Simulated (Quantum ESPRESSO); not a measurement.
# Angle-resolved view of the (110) face of bcc W (10-atom slab), part 3 of 5

Wanted: the bands by layer, the work function or ionisation potential, and valence spectra of the (110) face of bcc W (10-atom slab). Spin–orbit coupling is left out of the bands unless a step names it.

From the literature, measured:
- Work function, clean W(110), literature thermionic value: 5.25 eV (thermionic emission (literature); single crystal used for calibration; Literature thermionic value used here to calibrate the spectrometer). Quoted in “Viable thermionic emission from graphene-covered metals”, 2012, arxiv:1204.5260.
- Band energy, binding energy below Fermi level of the Dirac-like surface resonance crossing at surface Gamma (kx = 0, ky = 0): 1.25 eV (spin-resolved time-of-flight momentum microscopy (ARPES); clean W(110) single-crystal surface; Surface resonance overlapping bulk bands, not a true gap state; crossing energy read from momentum-microscopy band sections.). “Spin texture of time-reversal symmetry invariant surface states on W(110)”, 2016, pmc:4942615.
- Relaxation, clean W(110), change of first interlayer spacing d12: -3.1 % (earlier experiment quoted in table; clean W(110) surface; quoted from earlier experiment; caption says percentage is of the bulk lattice constant, not explicitly of the interlayer spacing). Quoted in “Strain relaxation in small adsorbate islands: O on W(110)”, 2008, arxiv:0804.3953.

Quantum ESPRESSO 7.5; DFT, PBEsol, plane waves, ultrasoft GBRV pseudopotentials, scalar-relativistic.

So far, work function, upper face (eV): step 4 (planar potential and vacuum level) 4.91.

## 5. Projected DOS and spectra

projwfc.x splits the states by atom and shell, which the spectra need, since each shell has its own cross section.

File projwfc.in:

```
&projwfc
  prefix = 'pes'
  outdir = './tmp'
  filpdos = 'pes'
  ngauss = 0
  degauss = 0.01102
  DeltaE = 0.05
  Emin = -16.89
  Emax = 25.11
/
```

On the command line:

```sh
$ OMP_NUM_THREADS=1 mpirun -n 4 projwfc.x -in projwfc.in > projwfc.out
```

The program printed:

```text
[banner, memory and clock lines left out]
Program PROJWFC v.7.5 starts

          URL

     ./tmp/pes.save/

     IMPORTANT: XC functional enforced from input :
     Exchange-correlation= PBESOL
                           (   1   4  10   8   0   0   0)
     Any further DFT definition will be discarded
     Please, verify this is what you really want

     negative rho (up, down):  6.377E-01 0.000E+00

     Gaussian broadening (read from input): ngauss,degauss=   0    0.011020

     Calling projwave ....
     one sub-group per band group will be used

     linear algebra parallelized on   4 procs

  Problem Sizes
  natomwfc =          130
  nx       =           65
  nbnd     =           80
  nkstot   =           73
  npwx     =         1828
  nkb      =          260

     Atomic states used for projection
     (read from pseudopotential files):

     state #   1: atom   1 (W  ), wfc  1 (l=0 m= 1)
     state #   2: atom   1 (W  ), wfc  2 (l=1 m= 1)
     state #   3: atom   1 (W  ), wfc  2 (l=1 m= 2)
     state #   4: atom   1 (W  ), wfc  2 (l=1 m= 3)
     state #   5: atom   1 (W  ), wfc  3 (l=2 m= 1)
     state #   6: atom   1 (W  ), wfc  3 (l=2 m= 2)
     state #   7: atom   1 (W  ), wfc  3 (l=2 m= 3)
     state #   8: atom   1 (W  ), wfc  3 (l=2 m= 4)
     state #   9: atom   1 (W  ), wfc  3 (l=2 m= 5)
     state #  10: atom   1 (W  ), wfc  4 (l=0 m= 1)
     state #  11: atom   1 (W  ), wfc  5 (l=1 m= 1)
     state #  12: atom   1 (W  ), wfc  5 (l=1 m= 2)
     state #  13: atom   1 (W  ), wfc  5 (l=1 m= 3)
     state #  14: atom   2 (W  ), wfc  1 (l=0 m= 1)
     state #  15: atom   2 (W  ), wfc  2 (l=1 m= 1)
     state #  16: atom   2 (W  ), wfc  2 (l=1 m= 2)
[...]
state # 123: atom  10 (W  ), wfc  3 (l=2 m= 2)
     state # 124: atom  10 (W  ), wfc  3 (l=2 m= 3)
     state # 125: atom  10 (W  ), wfc  3 (l=2 m= 4)
     state # 126: atom  10 (W  ), wfc  3 (l=2 m= 5)
     state # 127: atom  10 (W  ), wfc  4 (l=0 m= 1)
     state # 128: atom  10 (W  ), wfc  5 (l=1 m= 1)
     state # 129: atom  10 (W  ), wfc  5 (l=1 m= 2)
     state # 130: atom  10 (W  ), wfc  5 (l=1 m= 3)

 k =   0.0000000000  0.0000000000  0.0000000000
==== e(   1) =   -61.07235 eV ====
     psi = 0.173*[#  40]+0.173*[#  79]+0.144*[#  53]+0.144*[#  66]+0.100*[#  27]
          +0.100*[#  92]+0.029*[#  14]+0.029*[# 105]+0.011*[#  62]+0.011*[#  75]
          +0.009*[#  24]+0.009*[# 115]+0.008*[#  37]+0.008*[# 102]+0.008*[#  49]
          +0.008*[#  88]+0.006*[#  36]+0.006*[# 101]+0.004*[#  23]+0.004*[# 114]
          +0.003*[#  10]+0.003*[#  11]+0.003*[# 127]+0.003*[# 128]+0.002*[#   1]
          +0.002*[# 118]+0.001*[#  50]+0.001*[#  89]
    |psi|^2 = 1.000
==== e(   2) =   -61.06335 eV ====
     psi = 0.172*[#  27]+0.172*[#  92]+0.155*[#  40]+0.155*[#  79]+0.070*[#  14]
          +0.070*[# 105]+0.039*[#  63]+0.039*[#  76]+0.019*[#  53]+0.019*[#  66]
          +0.011*[#  50]+0.011*[#  89]+0.010*[#  24]+0.010*[# 115]+0.006*[#  11]
          +0.006*[# 128]+0.005*[#   1]+0.005*[# 118]+0.004*[#  10]+0.004*[# 127]
          +0.004*[#  23]+0.004*[# 114]+0.003*[#  36]+0.003*[# 101]+0.001*[#  49]
          +0.001*[#  88]
    |psi|^2 = 1.000
==== e(   3) =   -61.04168 eV ====
     psi = 0.148*[#  14]+0.148*[# 105]+0.133*[#  53]+0.133*[#  66]+0.109*[#  27]
          +0.109*[#  92]+0.048*[#  50]+0.048*[#  89]+0.023*[#  37]+0.023*[# 102]
          +0.010*[#   1]+0.010*[# 118]+0.009*[#  63]+0.009*[#  76]+0.008*[#  11]
          +0.008*[# 128]+0.005*[#  40]+0.005*[#  79]+0.004*[#  10]+0.004*[# 127]
          +0.001*[#  24]+0.001*[# 115]
    |psi|^2 = 1.000
==== e(   4) =   -61.02541 eV ====
     psi = 0.199*[#  14]+0.199*[# 105]+0.128*[#  40]+0.128*[#  79]+0.049*[#  37]
          +0.049*[# 102]+0.043*[#  53]+0.043*[#  66]+0.020*[#  63]+0.020*[#  76]
          +0.019*[#  27]+0.019*[#  92]+0.014*[#   1]+0.014*[# 118]+0.010*[#  50]
          +0.010*[#  89]+0.009*[#  11]+0.009*[# 128]+0.003*[#  10]+0.003*[# 127]
          +0.001*[#  49]+0.001*[#  88]
    |psi|^2 = 1.000
==== e(   5) =   -61.00302 eV ====
     psi = 0.163*[#  14]+0.163*[# 105]+0.104*[#  53]+0.104*[#  66]+0.093*[#  40]
          +0.093*[#  79]+0.035*[#  27]+0.035*[#  92]+0.030*[#  37]+0.030*[# 102]
          +0.022*[#  63]+0.022*[#  76]+0.014*[#  50]+0.014*[#  89]+0.014*[#   1]
[...]
+0.001*[#  36]+0.001*[# 101]+0.001*[# 109]
    |psi|^2 = 1.000
==== e(   6) =   -60.98090 eV ====
     psi = 0.191*[#  27]+0.191*[#  92]+0.122*[#  14]+0.122*[# 105]+0.088*[#  53]
[...]
+0.002*[# 109]+0.001*[#  62]+0.001*[#  75]
    |psi|^2 = 1.000
==== e(   7) =   -60.96600 eV ====
     psi = 0.184*[#  27]+0.184*[#  92]+0.161*[#  40]+0.161*[#  79]+0.057*[#  14]
[...]
+0.002*[# 128]+0.001*[#  18]+0.001*[# 109]
    |psi|^2 = 1.000
==== e(   8) =   -60.94613 eV ====
     psi = 0.287*[#  53]+0.287*[#  66]+0.126*[#  40]+0.126*[#  79]+0.045*[#  27]
[...]
+0.002*[#  96]+0.001*[#   1]+0.001*[# 118]
    |psi|^2 = 1.000
==== e(   9) =   -60.83854 eV ====
     psi = 0.414*[#   1]+0.414*[# 118]+0.035*[#  14]+0.035*[# 105]+0.031*[#  24]
[...]
+0.002*[# 109]
    |psi|^2 = 1.000
==== e(  10) =   -60.83854 eV ====
     psi = 0.414*[#   1]+0.414*[# 118]+0.035*[#  14]+0.035*[# 105]+0.031*[#  24]
[...]
+0.002*[# 109]
    |psi|^2 = 1.000
==== e(  11) =   -25.89385 eV ====
     psi = 0.170*[#  54]+0.170*[#  67]+0.144*[#  41]+0.144*[#  80]+0.095*[#  28]
[...]
+0.004*[# 102]+0.002*[#  24]+0.002*[# 115]
    |psi|^2 = 1.000
==== e(  12) =   -25.82502 eV ====
     psi = 0.158*[#  28]+0.158*[#  93]+0.151*[#  15]+0.151*[# 106]+0.093*[#  41]
[...]
+0.004*[#  89]+0.002*[#  11]+0.002*[# 128]
    |psi|^2 = 1.000
==== e(  13) =   -25.72165 eV ====
     psi = 0.175*[#  15]+0.175*[# 106]+0.134*[#  54]+0.134*[#  67]+0.109*[#   2]
[...]
+0.002*[#  88]+0.002*[# 101]
    |psi|^2 = 1.000
==== e(  14) =   -25.57778 eV ====
     psi = 0.180*[#  41]+0.180*[#  80]+0.126*[#   2]+0.126*[# 119]+0.100*[#  15]
[...]
+0.002*[#  75]+0.002*[#  76]+0.001*[#  23]+0.001*[# 114]
    |psi|^2 = 1.000
==== e(  15) =   -25.38643 eV ====
     psi = 0.161*[#  28]+0.161*[#  93]+0.126*[#   2]+0.126*[# 119]+0.113*[#  54]
[...]
+0.002*[#  50]+0.002*[#  62]+0.002*[#  75]+0.002*[#  89]
    |psi|^2 = 1.000
==== e(  16) =   -25.17819 eV ====
     psi = 0.189*[#  28]+0.189*[#  93]+0.127*[#   2]+0.127*[# 119]+0.117*[#  54]
[...]
+0.001*[#  63]+0.001*[#  76]
    |psi|^2 = 1.000
[...]
+0.003*[# 103]+0.002*[#  25]+0.002*[# 116]
[...]
+0.004*[#  90]
[...]
+0.003*[# 114]
[...]
+0.002*[# 103]
[...]
+0.002*[#  94]
[...]
+0.003*[# 127]
[...]
+0.003*[#  77]+0.001*[#  25]+0.001*[# 116]
[...]
+0.002*[#  89]+0.002*[# 115]
[...]
+0.010*[#  95]
[...]
+0.010*[#  95]
[...]
+0.001*[# 107]
[...]
+0.004*[#  56]+0.004*[#  69]
[...]
+0.003*[#  17]+0.003*[# 108]
[...]
+0.004*[#  56]+0.004*[#  69]
[...]
+0.006*[#  17]+0.006*[# 108]
[...]
+0.011*[#  82]+0.001*[#  52]+0.001*[#  91]
[...]
+0.007*[#  82]+0.001*[#  52]+0.001*[#  91]
[...]
+0.002*[#  42]+0.002*[#  81]+0.001*[#  38]+0.001*[# 103]
[...]
+0.001*[#  42]+0.001*[#  81]+0.001*[#  38]+0.001*[# 103]
[...]
psi = 0.473*[#   4]+0.473*[# 121]+0.027*[#  13]+0.027*[# 130]
[...]
psi = 0.473*[#   4]+0.473*[# 121]+0.027*[#  13]+0.027*[# 130]
[...]
+0.002*[#  89]
[...]
+0.001*[#  37]+0.001*[# 102]
[...]
+0.001*[#  93]+0.001*[#  40]+0.001*[#  79]
[...]
+0.002*[#  93]+0.002*[#  11]+0.002*[# 128]
[...]
+0.001*[#  37]+0.001*[# 102]
[...]
+0.002*[#  93]+0.001*[#  11]+0.001*[# 128]
[...]
+0.002*[#  73]+0.001*[#  47]
[...]
+0.004*[#  89]+0.001*[#  21]+0.001*[# 112]
[...]
+0.001*[#  41]+0.001*[#  80]+0.001*[# 128]
[...]
+0.001*[#  75]+0.001*[# 114]
[...]
+0.001*[# 109]
[...]
+0.002*[#  24]+0.002*[# 115]
[...]
+0.002*[# 102]
[...]
+0.003*[#  73]
[...]
+0.002*[#  49]+0.002*[#  88]
[...]
+0.002*[#  18]+0.002*[# 109]
[...]
+0.002*[#  57]+0.002*[#  70]+0.001*[#  31]+0.001*[#  96]
[...]
k =   0.0000000000  0.0883883202  0.0000000000
[...]
+0.002*[#   1]+0.002*[#  10]+0.002*[# 118]+0.002*[# 127]
[...]
+0.001*[#  65]+0.001*[#  78]+0.001*[#  36]+0.001*[# 101]
[...]
+0.001*[#  78]
[...]
+0.002*[#  63]+0.002*[#  76]+0.001*[#  23]+0.001*[# 114]
[...]
+0.002*[#  62]+0.002*[#  75]+0.001*[#  50]+0.001*[#  89]
[...]
+0.002*[#  10]+0.002*[# 127]+0.001*[#  56]+0.001*[#  69]
[...]
+0.002*[#  42]+0.002*[#  81]+0.001*[#  38]+0.001*[# 103]
[...]
+0.001*[#  42]+0.001*[#  81]+0.001*[#  38]+0.001*[# 103]
[...]
+0.002*[#  39]+0.002*[# 104]+0.001*[#  50]+0.001*[#  89]
[...]
+0.002*[#  19]+0.002*[# 110]+0.002*[#  45]+0.002*[#  84]
[...]
+0.001*[#   7]+0.001*[#  53]+0.001*[#  66]+0.001*[# 124]
[...]
+0.012*[#  34]+0.012*[#  99]+0.007*[#   5]+0.007*[# 122]
[...]
k =   0.0000000000  0.1767766404  0.0000000000
[...]
+0.001*[#  52]+0.001*[#  89]+0.001*[#  91]+0.001*[# 117]
[...]
+0.004*[#  28]+0.004*[#  93]+0.003*[#  23]+0.003*[# 114]
[...]
+0.003*[#  36]+0.003*[# 101]+0.001*[#  54]+0.001*[#  67]
[...]
+0.001*[#  15]+0.001*[#  50]+0.001*[#  89]+0.001*[# 106]
[...]
+0.001*[# 101]
[...]
+0.001*[#  75]+0.001*[#  57]+0.001*[#  70]
[...]
+0.002*[#  77]
[...]
+0.001*[# 107]
[...]
+0.002*[# 115]+0.002*[#  30]+0.002*[#  95]
[...]
+0.001*[#  24]+0.001*[# 115]+0.001*[#  17]+0.001*[# 108]
[...]
+0.001*[#  42]+0.001*[#  81]
[...]
+0.002*[#  42]+0.002*[#  81]
[...]
+0.002*[# 108]+0.002*[#   5]+0.002*[# 122]
[...]
+0.001*[#  54]+0.001*[#  67]
[...]
+0.001*[# 119]
[...]
+0.001*[# 124]
[...]
+0.006*[#  40]+0.006*[#  79]+0.006*[#  44]+0.006*[# 
[... cut ...]
003*[#   4]+0.003*[# 121]+0.002*[#   3]
[...]
+0.001*[#  61]+0.001*[#  70]+0.001*[#  74]+0.001*[# 102]
[...]
+0.001*[#  35]+0.001*[#  61]+0.001*[#  74]+0.001*[# 100]
[...]
+0.001*[# 102]+0.001*[#  65]+0.001*[#  78]
[...]
+0.001*[#  55]+0.001*[#  68]+0.001*[# 117]
[...]
+0.001*[#  64]+0.001*[#  77]
[...]
+0.001*[# 130]+0.001*[#  26]+0.001*[# 117]
[...]
+0.001*[#  15]+0.001*[# 106]
[...]
+0.001*[#   9]+0.001*[# 126]+0.001*[#  38]+0.001*[# 103]
[...]
+0.001*[#  89]+0.001*[#  93]
[...]
+0.001*[#  68]
[...]
|psi|^2 = 1.000
==== e(  44) =     7.87112 eV ====
     psi = 0.052*[#  32]+0.052*[#  97]+0.051*[#  25]+0.051*[# 116]+0.046*[#  23]
[...]
+0.001*[# 115]+0.001*[# 118]
    |psi|^2 = 1.000
==== e(  45) =     8.05859 eV ====
     psi = 0.081*[#  32]+0.081*[#  97]+0.046*[#  58]+0.046*[#  71]+0.038*[#  23]
[...]
+0.002*[# 100]+0.001*[#  53]+0.001*[#  66]
    |psi|^2 = 1.000
==== e(  46) =     8.34620 eV ====
     psi = 0.078*[#  45]+0.078*[#  84]+0.071*[#  19]+0.071*[# 110]+0.026*[#  58]
[...]
|psi|^2 = 1.000
==== e(  47) =     8.70991 eV ====
     psi = 0.122*[#  19]+0.122*[# 110]+0.071*[#  58]+0.071*[#  71]+0.030*[#  20]
[...]
+0.001*[#  98]+0.001*[# 119]
    |psi|^2 = 0.999
==== e(  48) =     9.12410 eV ====
     psi = 0.088*[#  19]+0.088*[# 110]+0.068*[#  32]+0.068*[#  97]+0.058*[#  45]
[...]
|psi|^2 = 0.999
==== e(  49) =     9.51442 eV ====
     psi = 0.107*[#  22]+0.107*[# 113]+0.065*[#   9]+0.065*[# 126]+0.043*[#  35]
[...]
+0.001*[# 121]
    |psi|^2 = 0.999
==== e(  50) =     9.61105 eV ====
     psi = 0.090*[#  22]+0.090*[# 113]+0.077*[#  35]+0.077*[# 100]+0.056*[#  48]
[...]
+0.002*[#  49]+0.002*[#  62]+0.002*[#  75]+0.002*[# 129]+0.002*[#  88]
          +0.002*[# 108]+0.001*[#  10]+0.001*[#  30]+0.001*[#  45]+0.001*[#  84]
          +0.001*[#  95]+0.001*[# 127]+0.001*[#  43]+0.001*[#  51]+0.001*[#  82]
          +0.001*[#  90]
    |psi|^2 = 1.000
==== e(  51) =     9.65298 eV ====
     psi = 0.127*[#  61]+0.127*[#  74]+0.084*[#  57]+0.084*[#  70]+0.037*[#  60]
          +0.037*[#  73]+0.034*[#  22]+0.034*[# 113]+0.025*[#  48]+0.025*[#  87]
          +0.023*[#  45]+0.023*[#  84]+0.021*[#  18]+0.021*[#  32]+0.021*[#  97]
          +0.021*[# 109]+0.019*[#  44]+0.019*[#  83]+0.013*[#  65]+0.013*[#  78]
          +0.009*[#  46]+0.009*[#  85]+0.009*[#  64]+0.009*[#  77]+0.009*[#  21]
          +0.009*[# 112]+0.008*[#  47]+0.008*[#  86]+0.006*[#  35]+0.006*[# 100]
          +0.006*[#   9]+0.006*[# 126]+0.005*[#   7]+0.005*[# 1
```

Elapsed: 8.6 s, on 4 MPI ranks of Arm Neoverse V2, shared host; 36 s of CPU time.

This step gave:

```yaml
zero_of_energy: Fermi level
share_of_occupied_states_in_no_projected_shell: 0.0017 of the occupied states in the window
dos_at_the_fermi_level: 6.025 states/eV/cell
```

The DOS has structure finer than the step of the table below, so its rows give means over 0.5 eV, whole bins alone (the curve runs from -11.4 to -0.0760 eV). Peaks (eV: height): total -4.68: 11.3, -3.18: 17.5, -1.98: 15.8; W 5d -4.68: 8.75, -3.18: 16.0, -1.98: 12.8; W 6p -5.88: 1.44, -4.68: 1.46, -1.98: 2.62, -0.98: 1.70; W 6s -5.88: 1.45, -1.58: 0.261.

DOS against E, zero at the Fermi level; means over each step; values in states/eV/cell:

```tsv
E (eV)	total	W 5d	W 6p	W 6s
-10.5	0	0	0	0
-10.0	0.00117	0	7.3e-5	0.00110
-9.5	0.129	1.4e-4	0.0187	0.110
-9.0	0.394	0.00201	0.108	0.284
-8.5	0.617	0.00914	0.229	0.379
-8.0	0.803	0.0257	0.344	0.432
-7.5	1.10	0.0667	0.507	0.522
-7.0	1.43	0.160	0.671	0.602
-6.5	2.36	0.638	0.919	0.798
-6.0	5.58	2.96	1.30	1.32
-5.5	7.03	4.60	1.23	1.20
-5.0	8.95	6.61	1.27	1.06
-4.5	9.70	7.64	1.20	0.842
-4.0	5.06	4.25	0.541	0.269
-3.5	11.1	10.2	0.784	0.0952
-3.0	14.9	13.5	1.18	0.132
-2.5	11.6	9.98	1.42	0.181
-2.0	14.2	11.6	2.34	0.242
-1.5	11.1	8.79	1.99	0.239
-1.0	6.33	4.61	1.50	0.199
-0.5	5.01	3.78	1.08	0.127
```

This run's widths, added to any smearing of the DOS itself: Gaussian 0.1 eV, Lorentzian 0.1 eV plus 0.03 an eV of depth. Intensity against binding energy, zero at the Fermi level; values in % of the maximum within 13 eV:

```tsv
binding energy (eV)	21.2 eV	100 eV	1486.7 eV	2984.3 eV	8047.8 eV
-1.0	1.13	1.25	1.01	0.972	0.964
-0.5	2.14	2.43	1.85	1.76	1.73
0.0	26.1	31.4	20.9	19.3	18.5
0.5	41.5	49.3	33.9	31.7	30.5
1.0	56.9	69.0	45.0	41.5	39.7
1.5	86.3	98.8	74.0	70.6	68.9
2.0	87.8	90.3	85.7	85.3	86.1
2.5	79.3	80.2	76.4	75.4	75.1
3.0	98.0	96.5	95.6	94.5	93.7
3.5	63.2	55.5	68.8	70.2	71.3
4.0	38.7	38.4	37.9	37.4	37.7
4.5	56.4	55.8	55.7	55.3	56.7
5.0	41.4	37.4	45.3	46.5	49.5
5.5	28.4	24.9	32.7	34.0	37.6
6.0	17.1	14.9	21.1	22.6	26.5
6.5	5.69	5.41	7.56	8.35	10.9
7.0	2.55	2.77	3.57	4.05	5.95
7.5	1.48	1.77	2.23	2.60	4.15
8.0	0.944	1.22	1.51	1.80	3.06
8.5	0.647	0.856	1.09	1.32	2.33
9.0	0.465	0.592	0.769	0.932	1.66
9.5	0.351	0.393	0.491	0.569	0.911
10.0	0.282	0.289	0.329	0.351	0.452
10.5	0.237	0.237	0.263	0.275	0.328
11.0	0.203	0.202	0.220	0.228	0.264
```

Maxima picked by a test of local sharpness, so broad peaks and shoulders can be missing; peaks within 0.45 eV of a curve's cut are left out. Valence peaks, by row:

```tsv
photon energy (eV)	binding energy (eV)	height (% of the maximum within 13 eV)	main shell	its share (%)
21.2	4.551	57.17	W 5d	99.3
21.2	3.101	100	W 5d	99.71
21.2	1.851	90.34	W 5d	99.44
21.2	0.151	42.73	W 5d	98.75
100	4.501	56.28	W 5d	96.65
100	3.051	97.2	W 5d	99.25
100	1.551	100	W 5d	98.44
100	0.151	51.81	W 5d	96.95
1487	4.601	57.32	W 5d	96.98
1487	3.151	100	W 5d	99.26
1487	1.951	86.69	W 5d	98.54
1487	0.201	33.84	W 5d	97.32
2984	4.601	57.29	W 5d	95.87
2984	3.151	100	W 5d	98.97
2984	1.951	86.13	W 5d	97.89
2984	0.201	31.27	W 5d	96.36
8048	4.651	59.38	W 5d	90.8
8048	3.151	100	W 5d	97.79
8048	1.951	86.71	W 5d	95.45
8048	0.201	29.94	W 5d	92.61
```

Shapes are the site's partial DOS without matrix elements, which overweights lines from ligand s bands. Intensity, W L-beta5 against emission energy less the core level's binding energy, zero at the Fermi level; read off at these points:

```tsv
emission energy less the core level's binding energy (eV)	intensity, W L-beta5 (% of the unpolarised maximum)
-11.00	13.0
-10.50	14.7
-10.00	16.9
-9.50	19.5
-9.00	22.6
-8.50	26.5
-8.00	31.3
-7.50	37.1
-7.00	44.0
-6.50	51.9
-6.00	60.5
-5.50	69.4
-5.00	78.1
-4.50	86.1
-4.00	92.8
-3.50	97.6
-3.00	99.9
-2.88	100.0
-2.50	99.2
-2.00	95.3
-1.50	88.7
-1.00	80.1
-0.50	70.4
0.00	60.5
0.50	51.2
1.00	43.0
```

Window up to -0.1 eV. Shell moments, by row:

```tsv
element	shell	occupied states an atom	centre of occupied part (eV)	rms width of occupied part (eV)	centre up to the window's top (eV)	rms width up to the window's top (eV)
W	6s	0.455	-5.557	1.998	-5.562	1.992
W	6p	0.9632	-3.549	2.274	-3.558	2.27
W	5d	4.572	-3.035	1.517	-3.044	1.511
```

Shapes are the site's partial DOS without matrix elements, which overweights lines from ligand s bands. Emission peaks, by row:

```tsv
line	energy (eV)	height (%)
W L-beta5	-2.851	100
```

Recipe: projected DOS times atomic cross section and asymmetry factor (unpolarised light, 45° from the beam), occupied states only, Fermi edge at 300 K, a Lorentzian width of 0.1 eV growing by 0.03 eV per eV of binding energy, and a resolution of 0.1 eV. Each atom is damped by exp[−depth/(λ cos θ)], θ = 75° from the normal, λ from the universal curve. Curves are cut 10 eV under the photon energy, above any shell that the free atom's threshold puts out of reach, or at the lower edge of the window: 11.2 eV at 21.2 eV, 11.4 eV at 100 eV, 11.4 eV at 1486.7 eV, 11.4 eV at 2984.3 eV and 11.4 eV at 8047.8 eV. Matrix elements of the solid and inelastic losses aren't modelled, nor non-dipole terms, which matter above 3 keV.

How the area divides among the shells (%):

```tsv
shell	21.2 eV	100 eV	1486.7 eV	2984.3 eV	8047.8 eV
W 6s	0.1	1.4	1.5	2.2	5.1
W 6p	0.7	1.2	1.2	1.7	3.4
W 5d	99.2	97.4	97.2	96.1	91.4
```

Cross sections used, in Mb an electron:

```tsv
shell	21.2 eV	100 eV	1486.7 eV	2984.3 eV	8047.8 eV
W 6s	0.033	0.0091	2.4e-4	7.7e-5	1.2e-5
W 6p	0.24	0.0037	9.4e-5	2.9e-5	3.8e-6
W 5d	5.5	0.074	0.0015	3.2e-4	1.9e-5
```

At the Fermi level the DOS is 6.02 states/eV a cell, and on the broadened curves W 5d holds 75 % of the total there.

(Part 3 of 5 ends here.)

[Logs are printed without paths, hosts, clocks, repeated set-up lines and the standing remarks that a program may print on its own settings, such as how far it seeks lower states.]

[Hosts, paths, dates, database ids (printed as entryN), source tags and the programs' standing remarks are cut or masked in the printed files.]

[Maps of the electrostatic potential energy from the unnamed code leave out the sawtooth potential of an applied field or a dipole correction, so their vacuum need not be flat; work functions include it.]
